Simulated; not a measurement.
# TiBrO: which magnetic order is lowest, part 2 of 2

Aim: find out whether TiBrO carries moments, and which collinear order costs least.

Plane-wave spin-polarised DFT; first run at PBEsol with U = 3 eV on Ti d; each input names its own settings.

So far, largest site moment (μB): step 2 (run 1 (ferro ++)) 0.684; step 3 (run 2 (antiferro +−)) 0.679; step 4 (order 3, typed as antiferro q=(1/2,0,0) +−+−) 0.668; step 5 (order 4, typed as antiferro q=(1/2,1/2,0) +−+−) 0.667.

## (6) Start 5: antiferro q=(0,1/2,0) +−+−

A self-consistent run from these starting moments shows which magnetic state they lead to.

The shells start from the occupation matrices of the lowest run so far, in the hope that the orders share one orbital state.

The cell is doubled to 12 atoms to hold this order.

This run holds the same structure in another cell (a 6.974 → 3.487 Å, b 5.148 → 7.574 Å, γ 47.4 → 90.0°).

The input, input.yaml:

```yaml
crystal:
  lattice:
    - [3.487, 0.0, 0.0]
    - [0.0, 7.574, 0.0]
    - [0.0, 0.0, 8.529]
  atoms:
    - { symbol: Ti, position: [0.0, 0.25, 0.1108], spin: 1.0 }
    - { symbol: Ti, position: [0.0, 0.75, 0.1108], spin: -1.0 }
    - { symbol: Ti, position: [0.5, 0.0, 0.8892], spin: 1.0 }
    - { symbol: Ti, position: [0.5, 0.5, 0.8892], spin: -1.0 }
    - { symbol: Br, position: [0.5, 0.25, 0.328] }
    - { symbol: Br, position: [0.5, 0.75, 0.328] }
    - { symbol: Br, position: [0.0, 0.0, 0.672] }
    - { symbol: Br, position: [0.0, 0.5, 0.672] }
    - { symbol: O, position: [0.5, 0.25, 0.945] }
    - { symbol: O, position: [0.5, 0.75, 0.945] }
    - { symbol: O, position: [0.0, 0.0, 0.055] }
    - { symbol: O, position: [0.0, 0.5, 0.055] }
magnetization:
  spin_polarized: true
kpoints:
  mp_grid: { grid: [10, 4, 4] }
hamiltonian:
  xc: pbesol
  hubbard:
    occupation_matrices:
      a0_more:
        matrix:
          - [0.8395, -0.0026, 0.0, -0.2906, 0.0]
          - [-0.0026, 0.2169, 0.0, 0.0007, 0.0]
          - [0.0, 0.0, 0.1334, 0.0, 0.0]
          - [-0.2906, 0.0007, 0.0, 0.3978, 0.0]
          - [0.0, 0.0, 0.0, 0.0, 0.1164]
      a0_less:
        matrix:
          - [0.1016, 0.0002, 0.0, 0.0714, 0.0]
          - [0.0002, 0.1977, 0.0, 0.0005, 0.0]
          - [0.0, 0.0, 0.1182, 0.0, 0.0]
          - [0.0714, 0.0005, 0.0, 0.1932, 0.0]
          - [0.0, 0.0, 0.0, 0.0, 0.1018]
      a1_more:
        matrix:
          - [0.8395, -0.0026, 0.0, -0.2906, 0.0]
          - [-0.0026, 0.2169, 0.0, 0.0007, 0.0]
          - [0.0, 0.0, 0.1334, 0.0, 0.0]
          - [-0.2906, 0.0007, 0.0, 0.3978, 0.0]
          - [0.0, 0.0, 0.0, 0.0, 0.1164]
      a1_less:
        matrix:
          - [0.1016, 0.0002, 0.0, 0.0714, 0.0]
          - [0.0002, 0.1977, 0.0, 0.0005, 0.0]
          - [0.0, 0.0, 0.1182, 0.0, 0.0]
          - [0.0714, 0.0005, 0.0, 0.1932, 0.0]
          - [0.0, 0.0, 0.0, 0.0, 0.1018]
    sites:
      - { site: 0, l: d, u_eff: 3.0, starting_ns: [{ spin: up, occupation_matrix: a0_more }, { spin: down, occupation_matrix: a0_less }] }
      - { site: 1, l: d, u_eff: 3.0, starting_ns: [{ spin: up, occupation_matrix: a0_less }, { spin: down, occupation_matrix: a0_more }] }
      - { site: 2, l: d, u_eff: 3.0, starting_ns: [{ spin: up, occupation_matrix: a1_more }, { spin: down, occupation_matrix: a1_less }] }
      - { site: 3, l: d, u_eff: 3.0, starting_ns: [{ spin: up, occupation_matrix: a1_less }, { spin: down, occupation_matrix: a1_more }] }
    projectors: ortho-atomic
scf:
  occupations: { method: fermi_dirac, width: 0.02 }
  lower_state_search: "off"
checkpoint:
  write: ground.run
  compress: false
  write_wavefunctions: false
  write_every: 100000
```

Command:

```bash
> dft run input.yaml --threads 4 --pin off --max-ram 15360MiB --backend cpu --events-out ev --progress --plain --runs-dir out
```

Wall time 36 s (4 threads of Arm Neoverse V1, shared host); peak memory 2.1 GiB.

The run ends antiferromagnetic, with moments up to 0.681 μB, 0.411 meV an atom above the first run in free energy.

## (7) Run 6 (ferro ++)

The same order again, its shells started from the orbital state of the lowest run.

The input, input.yaml:

```yaml
crystal:
  lattice:
    - [3.487, 0.0, 0.0]
    - [0.0, 3.787, 0.0]
    - [0.0, 0.0, 8.529]
  atoms:
    - { symbol: Ti, position: [0.0, 0.5, 0.1108], spin: 1.0 }
    - { symbol: Ti, position: [0.5, 0.0, 0.8892], spin: 1.0 }
    - { symbol: Br, position: [0.5, 0.5, 0.328] }
    - { symbol: Br, position: [0.0, 0.0, 0.672] }
    - { symbol: O, position: [0.5, 0.5, 0.945] }
    - { symbol: O, position: [0.0, 0.0, 0.055] }
magnetization:
  spin_polarized: true
kpoints:
  mp_grid: { grid: [10, 8, 4] }
hamiltonian:
  xc: pbesol
  hubbard:
    occupation_matrices:
      a0_more:
        matrix:
          - [0.8395, -0.0026, 0.0, -0.2906, 0.0]
          - [-0.0026, 0.2169, 0.0, 0.0007, 0.0]
          - [0.0, 0.0, 0.1334, 0.0, 0.0]
          - [-0.2906, 0.0007, 0.0, 0.3978, 0.0]
          - [0.0, 0.0, 0.0, 0.0, 0.1164]
      a0_less:
        matrix:
          - [0.1016, 0.0002, 0.0, 0.0714, 0.0]
          - [0.0002, 0.1977, 0.0, 0.0005, 0.0]
          - [0.0, 0.0, 0.1182, 0.0, 0.0]
          - [0.0714, 0.0005, 0.0, 0.1932, 0.0]
          - [0.0, 0.0, 0.0, 0.0, 0.1018]
      a1_more:
        matrix:
          - [0.8395, -0.0026, 0.0, -0.2906, 0.0]
          - [-0.0026, 0.2169, 0.0, 0.0007, 0.0]
          - [0.0, 0.0, 0.1334, 0.0, 0.0]
          - [-0.2906, 0.0007, 0.0, 0.3978, 0.0]
          - [0.0, 0.0, 0.0, 0.0, 0.1164]
      a1_less:
        matrix:
          - [0.1016, 0.0002, 0.0, 0.0714, 0.0]
          - [0.0002, 0.1977, 0.0, 0.0005, 0.0]
          - [0.0, 0.0, 0.1182, 0.0, 0.0]
          - [0.0714, 0.0005, 0.0, 0.1932, 0.0]
          - [0.0, 0.0, 0.0, 0.0, 0.1018]
    sites:
      - { site: 0, l: d, u_eff: 3.0, starting_ns: [{ spin: up, occupation_matrix: a0_more }, { spin: down, occupation_matrix: a0_less }] }
      - { site: 1, l: d, u_eff: 3.0, starting_ns: [{ spin: up, occupation_matrix: a1_more }, { spin: down, occupation_matrix: a1_less }] }
    projectors: ortho-atomic
scf:
  occupations: { method: fermi_dirac, width: 0.02 }
  lower_state_search: "off"
checkpoint:
  write: ground.run
  compress: false
  write_wavefunctions: false
  write_every: 100000
```

Run time: 19 s. Hardware: 4 threads; peak memory 0.95 GiB.

The run ends ferromagnetic, with moments up to 0.684 μB.

It ends on the same state as the earlier run of this order.

## (8) Run 7 (antiferro +−)

An open shell under U can end in several orbital states, so this order is run again from the occupation matrices of the lowest run so far.

Edit input.yaml of step 7 so:

```diff
@@ -7,3 +7,3 @@
     - { symbol: Ti, position: [0.0, 0.5, 0.1108], spin: 1.0 }
-    - { symbol: Ti, position: [0.5, 0.0, 0.8892], spin: 1.0 }
+    - { symbol: Ti, position: [0.5, 0.0, 0.8892], spin: -1.0 }
     - { symbol: Br, position: [0.5, 0.5, 0.328] }
@@ -50,3 +50,3 @@
       - { site: 0, l: d, u_eff: 3.0, starting_ns: [{ spin: up, occupation_matrix: a0_more }, { spin: down, occupation_matrix: a0_less }] }
-      - { site: 1, l: d, u_eff: 3.0, starting_ns: [{ spin: up, occupation_matrix: a1_more }, { spin: down, occupation_matrix: a1_less }] }
+      - { site: 1, l: d, u_eff: 3.0, starting_ns: [{ spin: up, occupation_matrix: a1_less }, { spin: down, occupation_matrix: a1_more }] }
     projectors: ortho-atomic
```

Wall time 43 s (4 threads); peak memory 0.95 GiB; 2.8 min of CPU time.

The run ends antiferromagnetic, with moments up to 0.679 μB, 0.484 meV an atom above the first run in free energy.

It ends on the same state as the earlier run of this order.

## (9) The states side by side

Lowest of the starts tried; no proof of the ground state. Ranking, by row:

```
                 typed order        final state  order kept  energy over the lowest (meV an atom)  energy (meV a magnetic atom)  largest moment (μB)  net moment (μB a cell)  atoms
  antiferro q=(1/2,0,0) +-+-  antiferromagnetic         yes                                     0                             0                0.668                       0     12
antiferro q=(1/2,1/2,0) +-+-  antiferromagnetic         yes                                 0.134                         0.401                0.667                       0     12
                    ferro ++      ferromagnetic         yes                                 5.905                         17.72                0.684                       2      6
  antiferro q=(0,1/2,0) +-+-  antiferromagnetic         yes                                 6.316                         18.95                0.681                       0     12
                antiferro +-  antiferromagnetic         yes                                  6.39                         19.17                0.679                       0      6
```

## (10) Results

```
lowest state found                : antiferromagnetic (typed antiferro q=(1/2,0,0) +−+−)
largest site moment in that state : 0.668 μB
net moment a cell in that state   : 0 μB
next state                        : antiferromagnetic, 0.401 meV a magnetic atom higher
```

**Reading.** Of the runs that finished, the antiferromagnetic state from the start «antiferro q=(1/2,0,0) +−+−» lies lowest, with moments up to 0.668 μB, 0.40 meV a magnetic atom below the next, another antiferromagnetic state. The two lowest states lie so close that the mesh, the functional or spin–orbit coupling could swap them. The moments on Ti change by no more than 3 % between the orders, so they keep their size.

Caveats: The k meshes of the cells are not all equivalent, which blurs small differences. Only 5 distinct collinear end states were compared; further patterns, canted and longer-period orders are not in the ranking. The cell is a database entry; whether it is the phase that this substance takes at low temperature was not checked, so the results belong to this structure alone. The program's own search for lower states was off in the run that this rests on.

[Logs and program files are shortened in this print: banners, set-up blocks, solver, clock and traceback lines can be left out without a mark of their own.]

[Logs are printed without paths, hosts, clocks, repeated set-up lines and the standing remarks that a program may print on its own settings, such as how far it seeks lower states.]

[Hosts, paths, dates, database ids (printed as entryN), source tags and the programs' standing remarks are cut or masked in the printed files.]

[Where a cell is said to come from a database of computed structures, the database is the Materials Project.]
